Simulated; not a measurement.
**The self-interstitial Si_i (6-fold void) in Si3N4 (P6_3/m) at charge +4**

How does the lattice of Si3N4 (P6_3/m) respond to Si_i (6-fold void) at charge +4, and which states lie at the filling edge? The model is a cell of 126 host atoms with 1 Si put in.

Main program and level: unnamed code; plane-wave PAW DFT, PBEsol; relaxation and single points of a defect supercell at fixed charge in a uniform background.

### 1. The starting structure

The cell holds 127 atoms: 55 Si and 72 N. Cell: a = 13.206 Å, b = 13.206 Å, c = 8.731 Å, α = 90.0°, β = 90.0°, γ = 120.0°. It derives from Si3N4 (space group P6_3/m). Nearest the centre at fractional (0.000, 1.000, 0.667): Si127 at 0.00 Å, N117 at 2.52 Å, N121 at 2.52 Å, N112 at 2.52 Å, N76 at 2.52 Å, N69 at 2.52 Å, N84 at 2.52 Å, Si102 at 2.79 Å. The cell carries charge +4.

Known beforehand: the electronic dielectric constant, (4.29, 4.29, 4.37), and the static one, (8.29, 8.29, 8.25), from a response run on this crystal (DFPT, PBEsol) at that run's own cell.

The cell's shortest repeat is 8.7 Å.

The total moment is held at 2 μB.

### 2. Geometry, PBEsol

Random displacements of about 0.05 Å break the site symmetry at the start, so that the relaxation can reach a distorted minimum if there is one. Forces are taken at one point at (¼, ¼, ¼). The cell holds 4 electrons fewer than the neutral one, with a uniform background that keeps it neutral on the whole. The moment is locked at 2 μB to get this spin state; other moments, where tried, are runs of their own.

qp4_M2.relax/input.yaml

```yaml
crystal:
  lattice:
    - [11.43668588, 6.60297367, 0.0]
    - [-11.43668588, 6.60297367, 0.0]
    - [0.0, 0.0, 8.73076733]
  atoms:
    - { symbol: Si, position: [0.01950046, 0.80655545, 0.25] }
    - { symbol: Si, position: [0.3528338, 0.47322211, 0.25] }
    - { symbol: Si, position: [0.68616713, 0.13988878, 0.25] }
    - { symbol: Si, position: [0.21294502, 0.01950046, 0.08333333] }
    - { symbol: Si, position: [0.54627835, 0.68616713, 0.08333333] }
    - { symbol: Si, position: [0.87961168, 0.3528338, 0.08333333] }
    - { symbol: Si, position: [0.13988878, 0.45372165, 0.08333333] }
    - { symbol: Si, position: [0.47322211, 0.12038832, 0.08333333] }
    - { symbol: Si, position: [0.80655545, 0.78705498, 0.08333333] }
    - { symbol: Si, position: [0.19344455, 0.21294502, 0.25] }
    - { symbol: Si, position: [0.52677789, 0.87961168, 0.25] }
    - { symbol: Si, position: [0.86011122, 0.54627835, 0.25] }
    - { symbol: Si, position: [0.12038832, 0.6471662, 0.25] }
    - { symbol: Si, position: [0.45372165, 0.31383287, 0.25] }
    - { symbol: Si, position: [0.78705498, 0.98049954, 0.25] }
    - { symbol: Si, position: [0.31383287, 0.86011122, 0.08333333] }
    - { symbol: Si, position: [0.6471662, 0.52677789, 0.08333333] }
    - { symbol: Si, position: [0.98049954, 0.19344455, 0.08333333] }
    - { symbol: "N", position: [0.0, 0.66666667, 0.25] }
    - { symbol: "N", position: [0.33333333, 0.33333333, 0.25] }
    - { symbol: "N", position: [0.66666667, 0.0, 0.25] }
    - { symbol: "N", position: [0.0, 0.33333333, 0.08333333] }
    - { symbol: "N", position: [0.33333333, 0.0, 0.08333333] }
    - { symbol: "N", position: [0.66666667, 0.66666667, 0.08333333] }
    - { symbol: "N", position: [0.21345843, 0.45653274, 0.25] }
    - { symbol: "N", position: [0.54679176, 0.12319941, 0.25] }
    - { symbol: "N", position: [0.8801251, 0.78986608, 0.25] }
    - { symbol: "N", position: [0.09025902, 0.8801251, 0.08333333] }
    - { symbol: "N", position: [0.42359235, 0.54679176, 0.08333333] }
    - { symbol: "N", position: [0.75692569, 0.21345843, 0.08333333] }
    - { symbol: "N", position: [0.12319941, 0.57640765, 0.08333333] }
    - { symbol: "N", position: [0.45653274, 0.24307431, 0.08333333] }
    - { symbol: "N", position: [0.78986608, 0.90974098, 0.08333333] }
    - { symbol: "N", position: [0.21013392, 0.09025902, 0.25] }
    - { symbol: "N", position: [0.54346726, 0.75692569, 0.25] }
    - { symbol: "N", position: [0.87680059, 0.42359235, 0.25] }
    - { symbol: "N", position: [0.1198749, 0.21013392, 0.08333333] }
    - { symbol: "N", position: [0.45320824, 0.87680059, 0.08333333] }
    - { symbol: "N", position: [0.78654157, 0.54346726, 0.08333333] }
    - { symbol: "N", position: [0.24307431, 0.78654157, 0.25] }
    - { symbol: "N", position: [0.57640765, 0.45320824, 0.25] }
    - { symbol: "N", position: [0.90974098, 0.1198749, 0.25] }
    - { symbol: Si, position: [0.01950046, 0.80655545, 0.58333333] }
    - { symbol: Si, position: [0.3528338, 0.47322211, 0.58333333] }
    - { symbol: Si, position: [0.68616713, 0.13988878, 0.58333333] }
    - { symbol: Si, position: [0.21294502, 0.01950046, 0.41666667] }
    - { symbol: Si, position: [0.54627835, 0.68616713, 0.41666667] }
    - { symbol: Si, position: [0.87961168, 0.3528338, 0.41666667] }
    - { symbol: Si, position: [0.13988878, 0.45372165, 0.41666667] }
    - { symbol: Si, position: [0.47322211, 0.12038832, 0.41666667] }
    - { symbol: Si, position: [0.80655545, 0.78705498, 0.41666667] }
    - { symbol: Si, position: [0.19344455, 0.21294502, 0.58333333] }
    - { symbol: Si, position: [0.52677789, 0.87961168, 0.58333333] }
    - { symbol: Si, position: [0.86011122, 0.54627835, 0.58333333] }
    - { symbol: Si, position: [0.12038832, 0.6471662, 0.58333333] }
    - { symbol: Si, position: [0.45372165, 0.31383287, 0.58333333] }
    - { symbol: Si, position: [0.78705498, 0.98049954, 0.58333333] }
    - { symbol: Si, position: [0.31383287, 0.86011122, 0.41666667] }
    - { symbol: Si, position: [0.6471662, 0.52677789, 0.41666667] }
    - { symbol: Si, position: [0.98049954, 0.19344455, 0.41666667] }
    - { symbol: "N", position: [0.0, 0.66666667, 0.58333333] }
    - { symbol: "N", position: [0.33333333, 0.33333333, 0.58333333] }
    - { symbol: "N", position: [0.66666667, 0.0, 0.58333333] }
    - { symbol: "N", position: [0.0, 0.33333333, 0.41666667] }
    - { symbol: "N", position: [0.33333333, 0.0, 0.41666667] }
    - { symbol: "N", position: [0.66666667, 0.66666667, 0.41666667] }
    - { symbol: "N", position: [0.21345843, 0.45653274, 0.58333333] }
    - { symbol: "N", position: [0.54679176, 0.12319941, 0.58333333] }
    - { symbol: "N", position: [0.8801251, 0.78986608, 0.58333333] }
    - { symbol: "N", position: [0.09025902, 0.8801251, 0.41666667] }
    - { symbol: "N", position: [0.42359235, 0.54679176, 0.41666667] }
    - { symbol: "N", position: [0.75692569, 0.21345843, 0.41666667] }
    - { symbol: "N", position: [0.12319941, 0.57640765, 0.41666667] }
    - { symbol: "N", position: [0.45653274, 0.24307431, 0.41666667] }
    - { symbol: "N", position: [0.78986608, 0.90974098, 0.41666667] }
    - { symbol: "N", position: [0.21013392, 0.09025902, 0.58333333] }
    - { symbol: "N", position: [0.54346726, 0.75692569, 0.58333333] }
    - { symbol: "N", position: [0.87680059, 0.42359235, 0.58333333] }
    - { symbol: "N", position: [0.1198749, 0.21013392, 0.41666667] }
    - { symbol: "N", position: [0.45320824, 0.87680059, 0.41666667] }
    - { symbol: "N", position: [0.78654157, 0.54346726, 0.41666667] }
    - { symbol: "N", position: [0.24307431, 0.78654157, 0.58333333] }
    - { symbol: "N", position: [0.57640765, 0.45320824, 0.58333333] }
    - { symbol: "N", position: [0.90974098, 0.1198749, 0.58333333] }
    - { symbol: Si, position: [0.01950046, 0.80655545, 0.91666667] }
    - { symbol: Si, position: [0.3528338, 0.47322211, 0.91666667] }
    - { symbol: Si, position: [0.68616713, 0.13988878, 0.91666667] }
    - { symbol: Si, position: [0.21294502, 0.01950046, 0.75] }
    - { symbol: Si, position: [0.54627835, 0.68616713, 0.75] }
    - { symbol: Si, position: [0.87961168, 0.3528338, 0.75] }
    - { symbol: Si, position: [0.13988878, 0.45372165, 0.75] }
    - { symbol: Si, position: [0.47322211, 0.12038832, 0.75] }
    - { symbol: Si, position: [0.80655545, 0.78705498, 0.75] }
    - { symbol: Si, position: [0.19344455, 0.21294502, 0.91666667] }
    - { symbol: Si, position: [0.52677789, 0.87961168, 0.91666667] }
    - { symbol: Si, position: [0.86011122, 0.54627835, 0.91666667] }
    - { symbol: Si, position: [0.12038832, 0.6471662, 0.91666667] }
    - { symbol: Si, position: [0.45372165, 0.31383287, 0.91666667] }
    - { symbol: Si, position: [0.78705498, 0.98049954, 0.91666667] }
    - { symbol: Si, position: [0.31383287, 0.86011122, 0.75] }
    - { symbol: Si, position: [0.6471662, 0.52677789, 0.75] }
    - { symbol: Si, position: [0.98049954, 0.19344455, 0.75] }
    - { symbol: "N", position: [0.0, 0.66666667, 0.91666667] }
    - { symbol: "N", position: [0.33333333, 0.33333333, 0.91666667] }
    - { symbol: "N", position: [0.66666667, 0.0, 0.91666667] }
    - { symbol: "N", position: [0.0, 0.33333333, 0.75] }
    - { symbol: "N", position: [0.33333333, 0.0, 0.75] }
    - { symbol: "N", position: [0.66666667, 0.66666667, 0.75] }
    - { symbol: "N", position: [0.21345843, 0.45653274, 0.91666667] }
    - { symbol: "N", position: [0.54679176, 0.12319941, 0.91666667] }
    - { symbol: "N", position: [0.8801251, 0.78986608, 0.91666667] }
    - { symbol: "N", position: [0.09025902, 0.8801251, 0.75] }
    - { symbol: "N", position: [0.42359235, 0.54679176, 0.75] }
    - { symbol: "N", position: [0.75692569, 0.21345843, 0.75] }
    - { symbol: "N", position: [0.12319941, 0.57640765, 0.75] }
    - { symbol: "N", position: [0.45653274, 0.24307431, 0.75] }
    - { symbol: "N", position: [0.78986608, 0.90974098, 0.75] }
    - { symbol: "N", position: [0.21013392, 0.09025902, 0.91666667] }
    - { symbol: "N", position: [0.54346726, 0.75692569, 0.91666667] }
    - { symbol: "N", position: [0.87680059, 0.42359235, 0.91666667] }
    - { symbol: "N", position: [0.1198749, 0.21013392, 0.75] }
    - { symbol: "N", position: [0.45320824, 0.87680059, 0.75] }
    - { symbol: "N", position: [0.78654157, 0.54346726, 0.75] }
    - { symbol: "N", position: [0.24307431, 0.78654157, 0.91666667] }
    - { symbol: "N", position: [0.57640765, 0.45320824, 0.91666667] }
    - { symbol: "N", position: [0.90974098, 0.1198749, 0.91666667] }
    - { symbol: Si, position: [0.0, 1.0, 0.666667] }
  host:
    repeats: [1, 1, 3]
    atoms:
      - { symbol: Si, position: [0.01950046, 0.80655545, 0.75] }
      - { symbol: Si, position: [0.3528338, 0.47322211, 0.75] }
      # ... 40 more atoms of the perfect host
total_charge: 4
basis:
  ecutwfc: 420
  xc_grid: 2
hamiltonian:
  xc: pbesol
  pseudopotentials: { kind: paw, paw: { folder: soft_1 }, xc_functional: pbe }
kpoints:
  mp_grid: { grid: [1, 1, 1], shift: [0.25, 0.25, 0.25] }
magnetization:
  spin_polarized: true
  initial_magnetization: 2
  spin_locking: { lock_magnetization: hard }
scf:
  occupations: { method: fixed }
  max_iter: 80
output:
  forces: true
  charged_corrections:
    epsilon: [4.29, 4.29, 4.37]
    static_epsilon: [8.29, 8.29, 8.25]
    defect_position: [0.0, 1.0, 0.666667]
relax:
  f_tol: 0.02
  max_steps: 80
  random_displacement: { amplitude: 0.05, seed: 1162 }
checkpoint:
  write: "../qp4_M2.relax.run"
  compress: false
  write_wavefunctions: true
  write_every: 100000
```

Run with:

```
> dft run input.yaml --threads 4 --pin off --max-ram 15073MiB --backend cpu --events-out ev --progress --plain --runs-dir out
```

Numbers of over 12 decimals in the logs are rounded to 6 here.

The program printed:

```text
[... repeated set-up lines and file paths are left out, and long positions are rounded to six places ...]
Engine: dft, aarch64-unknown-linux-gnu
Pseudopotentials: kind: paw
Pseudopotential: Si, paw, valence charge 4, recommended cutoff 420 eV (normal), soft_1/Si.paw
Pseudopotential: N, paw, valence charge 5, recommended cutoff 420 eV (normal), soft_1/N.paw
Functional definition: PBEsol
  exchange = pbesol_x
  correlation = pbesol_c
Crystal: 127 atoms, lattice volume = 1318.628 Å³
Basis set: ecut = 420 eV, 25805 PW (Γ), exchange–correlation on 180×180×120 points (8 copies of the dense FFT grid, shifted against one another)
Bands: 416, of which v1, the nominal top of the filled ones, is band 288 counted from 1 (287 counted from 0)
Symmetry: 1 space group operations
k-points: 1
Non-local potential: Si, projectors of the file, l = 0: 2, l = 1: 2, l = 2: 1
Non-local potential: N, projectors of the file, l = 0: 2, l = 1: 2, l = 2: 1
PAW form: soft (Blöchl's): semilocal exchange-correlation on the pseudo side does not see the compensation charge
PAW frozen core: Si, regenerated for the run's functional, and the local potential with it (the file was generated under x = pbe(κ = 0.804, μ = 0.219515), c = pbe(β = 0.066725))
PAW frozen core: N, regenerated for the run's functional, and the local potential with it (the file was generated under x = pbe(κ = 0.804, μ = 0.219515), c = pbe(β = 0.066725))
PAW one-centre angular grid: Si, 110 points (default); XC on 64 Gauss nodes
PAW one-centre angular grid: N, 110 points (default); XC on 64 Gauss nodes
Initial density: superposition of atomic densities (chi_scale 0.1, normalization cell, long waves kept (reshape's long-wave potential 0.22 eV rms))
Starting moments: Σ|m| = 2 μB on 127 of 127 sites
Initial wavefunctions: pseudopotential atomic-orbital guess
Functional: x = pbesol(κ = 0.804, μ = 0.123457), c = pbesol(β = 0.046)
SCF iter   1: F=—  HF=-61717.273561 eV  |F-HF|=—  |Δ(HF+E_count)|=         —  Δρ=7.74e-2 (↑7.74e-2 ↓7.69e-2)  dr2=3.38e2  dr2_m=1.12e-1  M=2.000 μB ∫|m|=2.014 μB  β_m=0.30  ethr=3.10e-3  ⟨swp⟩=6.0  Hψ=3300  notcnv=0  defer=248
preconditioner: auto → Resta (q_TF=auto, 2.377 Å⁻¹)  ε∞=3.6  [insulator: Δε(μ)=0.079 eV  Ē_g=15.288 eV  n_scr=282 (ndim 8)  ℏωp=24.5 eV  f_vac=0.007  ε∞_Penn≈3.6]
spin=Collinear: Resta preconditioning applied to the charge; magnetization (m = ρ↑ − ρ↓) channel mixes plain (no charge-response kernel on spin).
SCF iter   2: F=—  HF=-61636.455051 eV  |F-HF|=—  |Δ(HF+E_count)|=    8.08e1  Δρ=3.89e-2 (↑3.89e-2 ↓3.82e-2)  dr2=8.06e1  dr2_m=5.20e-2  M=2.000 μB ∫|m|=2.032 μB  β_m=0.43  ethr=3.10e-3  ⟨swp⟩=3.0  Hψ=1441  notcnv=0  defer=251
SCF iter   3: F=—  HF=-61613.729615 eV  |F-HF|=—  |Δ(HF+E_count)|=    2.27e1  Δρ=1.56e-2 (↑1.46e-2 ↓1.56e-2)  dr2=7.56e0  dr2_m=6.94e-2  M=2.000 μB ∫|m|=2.113 μB  β_m=0.61  ethr=3.10e-3  ⟨swp⟩=3.0  Hψ=1173  notcnv=0  defer=251
SCF iter   4: F=—  HF=-61613.316897 eV  |F-HF|=—  |Δ(HF+E_count)|=   4.13e-1  Δρ=1.12e-2 (↑5.83e-3 ↓1.12e-2)  dr2=5.86e0  dr2_m=1.91e-1  M=2.000 μB ∫|m|=2.237 μB  β_m=0.56  ethr=1.31e-3  ⟨swp⟩=3.0  Hψ=1311  notcnv=0  defer=251
SCF iter   5: F=—  HF=-61612.673504 eV  |F-HF|=—  |Δ(HF+E_count)|=   6.43e-1  Δρ=5.60e-3 (↑2.11e-3 ↓5.60e-3)  dr2=1.53e0  dr2_m=6.70e-2  M=2.000 μB ∫|m|=2.190 μB  β_m=0.51  ethr=1.02e-3  ⟨swp⟩=2.0  Hψ=772  notcnv=0  defer=250
SCF iter   6: F=—  HF=-61612.536424 eV  |F-HF|=—  |Δ(HF+E_count)|=   1.37e-1  Δρ=2.99e-3 (↑1.13e-3 ↓2.99e-3)  dr2=4.27e-1  dr2_m=2.16e-2  M=2.000 μB ∫|m|=2.154 μB  β_m=0.51  ethr=2.66e-4  ⟨swp⟩=2.0  Hψ=859  notcnv=0  defer=251
SCF iter   7: F=—  HF=-61612.536161 eV  |F-HF|=—  |Δ(HF+E_count)|=   2.63e-4  Δρ=1.84e-3 (↑7.89e-4 ↓1.84e-3)  dr2=1.63e-1  dr2_m=7.72e-3  M=2.000 μB ∫|m|=2.147 μB  β_m=0.50  ethr=7.41e-5  ⟨swp⟩=2.0  Hψ=841  notcnv=0  defer=252
[...]
Magnetization: 2.0000 μB (289.0000 up, 287.0000 down)
Absolute magnetization: 2.1246 μB (∫|ρ↑−ρ↓|, with the PAW one-centre terms)
Spin contamination: 0.0025 ħ² per cell (⟨S²⟩ above its minimum at these occupations)
Per-site moments (μB) at R_I (Å): [(-0.000119142, 0.710964), (-1.3975986252807594e-5, 0.716085), (-0.000103385, 0.716043), [... 124 left out ...]
Free energy (F): -61617.745848 eV
Harris-Foulkes:  -61617.745848 eV  (|F-HF|=2.04e-10)
Internal energy: -61617.745848 eV  (E = F + TS)
E sigma→0 (E₀):  -61617.745848 eV
Fermi energy:    8.017534 (↑ 8.017534, ↓ 7.992319) eV
--- Per-component energies (eV) ---
  E_band       = 544.551429
  E_kinetic    = 11921.905047
  E_local      = -17943.919889  (includes V_loc(G=0)·N_el)
  E_nonlocal   = 3684.032908
  E_hartree    = 6300.873439
  E_xc         = -7388.988761
  E_vxc        = -8126.569492  (∫ρ·V_xc dr)
  E_paw        = -36286.059049  (= ΣΔE_a)
  E_vpaw       = -1592.707596  (= ΣTr[D̂ρ^β])
  E_aug_tail   = 0.064398  (compensation charges beyond the density's cutoff)
  E_ewald      = -21909.412893
  E_core_change = 3.758953  (= ΣΔE_core)
  E_smearing   = -0.000000  (= −TS)
  E_closure    = -0.000000  (closes the sum)
  E_deformation_potential = 65.874734  (in the stress; not in F)
  Σ components = -61617.745848   (vs F -61617.745848, Δ=0.00e0)
--- Forces (eV/Å), atoms counted from 1 ---
  atom   1  Si     0.01404237    -0.01393039     0.00238529
  atom   2  Si     0.00012683    -0.00482966    -0.00039974
  [... 66 atoms left out ...]
  atom  69  N     -0.00224141     0.00123984     0.00126634
  [... 6 atoms left out ...]
  atom  76  N     -0.00095498     0.00138624     0.00231867
  [... 7 atoms left out ...]
  atom  84  N      0.00385184     0.00032010     0.00135606
  [... 3 atoms left out ...]
  atom  88  Si     0.00596395     0.00000773    -0.00327624
  [... 4 atoms left out ...]
  atom  93  Si    -0.00306024    -0.00239301    -0.00278209
  [... 8 atoms left out ...]
  atom 102  Si    -0.00446171    -0.00933264     0.00022285
  [... 9 atoms left out ...]
  atom 112  N     -0.00552420    -0.00231308     0.00738235
  [... 4 atoms left out ...]
  atom 117  N      0.00932465     0.00000416     0.00156917
  [... 3 atoms left out ...]
  atom 121  N      0.00581799    -0.00179985     0.00388569
  [... 5 atoms left out ...]
  atom 127  Si    -0.00534817     0.00031137    -0.00011322
  max |Σ_I F_I| component: 2.04e-5 eV/Å
--- Charged-cell corrections in eV (Makov–Payne, q = +4.000 e, ε = [8.290, 8.290, 8.250]) ---
  F (periodic)     = -61617.745848  (uncorrected; the corrections below are reported, never added to it)
  E_corr1          = +3.492632  (monopole, q²α_M/2ε̄L, of the cell on which ε is isotropic)
  F Makov-Payne    = -61614.253216  (F + E_corr1; no measured alignment; for a localised charge, not one spread in a band: unchecked)
  no potential alignment in this run, which stands beside a crystal: run the host's input off dft write-host-input, and read the two finished runs by dft place-levels (neither reads a slab, a wire or a sheet, whose cell leaves a vacuum)
--- Band table (eV) ---
  k-point 0 ↑: bands = ["-10.2808", "-9.6135", "-9.5382", "-9.2996", [... 408 left out ...] "17.2689", "17.3002", "17.3056", "17.3386"]
  k-point 0 ↓: bands = ["-10.2251", "-9.5833", "-9.5052", "-9.2786", [... 408 left out ...] "17.2796", "17.3118", "17.3184", "17.3496"]
--- Relaxed structure (13 steps of the walk, 12 accepted, 0 SCFs on fresh bases) ---
  F+E_penalty+E_count = -61617.74584788 eV   max|allowed force component| = 1.951e-2 eV/Å
  atoms:
    - { symbol: Si, position: [0.018103, 0.805335, 0.248343] }
    - { symbol: Si, position: [0.351680, 0.473844, 0.249702] }
    [... 66 atoms left out ...]
    - { symbol: N, position: [0.883225, 0.796090, 0.584009] }
    [... 6 atoms left out ...]
    - { symbol: N, position: [0.190614, 0.083113, 0.588247] }
    [... 7 atoms left out ...]
    - { symbol: N, position: [0.911223, 0.115281, 0.583404] }
    [... 3 atoms left out ...]
    - { symbol: Si, position: [0.226580, 0.025519, 0.757352] }
    [... 4 atoms left out ...]
    - { symbol: Si, position: [0.803086, 0.783494, 0.751818] }
    [... 8 atoms left out ...]
    - { symbol: Si, position: [0.972218, 0.193946, 0.752247] }
    [... 9 atoms left out ...]
    - { symbol: N, position: [0.083296, 0.894961, 0.747366] }
    [... 4 atoms left out ...]
    - { symbol: N, position: [0.793347, 0.911010, 0.750317] }
    [... 3 atoms left out ...]
    - { symbol: N, position: [0.107496, 0.187662, 0.747056] }
    [... 5 atoms left out ...]
    - { symbol: Si, position: [0.032571, 1.014031, 0.672771] }
[key lines of the parts left out:]
SCF converged after 9 iterations
```

It took 13 min on 4 threads of Arm Neoverse V2, shared host; peak memory 5.5 GiB; 52 min of CPU time.

Step by step:

| step | energy less that of the first step (eV) | largest force component (eV/Å) |
| --- | --- | --- |
| 1 | 0.0000 | 4.2690 |
| 2 | -3.1796 | 2.6406 |
| 3 | -4.9225 | 0.2660 |
| 4 | -4.9626 | 0.2236 |
| 5 | -5.0467 | 0.2921 |
| 6 | -5.0036 | 0.5834 |
| 7 | -5.1149 | 0.1988 |
| 8 | -5.1505 | 0.2168 |
| 9 | -5.1580 | 0.4406 |
| 10 | -5.1824 | 0.2612 |
| 11 | -5.1903 | 0.1792 |
| 12 | -5.1984 | 0.0400 |
| 13 | -5.1988 | 0.0195 |

Relaxation step 6 was tried and not accepted.

The atoms that moved most (Å, from the sites as typed, ahead of the random displacement, the mean shift of all atoms taken out):

```
 atom      dx      dy      dz  length
Si127   0.219   0.311   0.052   0.384
 N121   0.123  -0.227  -0.027   0.259
 N112  -0.242   0.055  -0.025   0.249
  N76  -0.134  -0.173   0.041   0.223
 Si88   0.094   0.133   0.063   0.175
 Si52  -0.086   0.113  -0.054   0.151
Si102  -0.093  -0.048   0.018   0.106
  N84   0.077  -0.017  -0.001   0.079
```

The largest force component ends at 0.0195 eV/Å, within the tolerance of 0.02 eV/Å. The energy fell by 5.20 eV, counted from the randomly displaced start.

Neighbours of Si127 at the end:

```csv
atom,distance (Å)
N76,1.957
N121,2.095
N112,2.097
Si88,2.597
N69,2.664
N84,2.666
Si52,2.674
N117,2.827
Si43,2.833
```

Among the atoms that came to bonding distance: N76–Si127 1.96 Å (from 2.52).

(Continued in part 2 of 2.)

[Logs are printed without paths, hosts, clocks, repeated set-up lines and the standing remarks that a program may print on its own settings, such as how far it seeks lower states.]

[Hosts, paths, dates, database ids (printed as entryN), source tags and the programs' standing remarks are cut or masked in the printed files.]

[A defect's name tells the site on which it was built; relaxed atoms can leave that site.]

[For some hosts the program warned that the k-mesh of the response run may be too coarse for force constants and the static dielectric constant; such warnings are not shown here.]
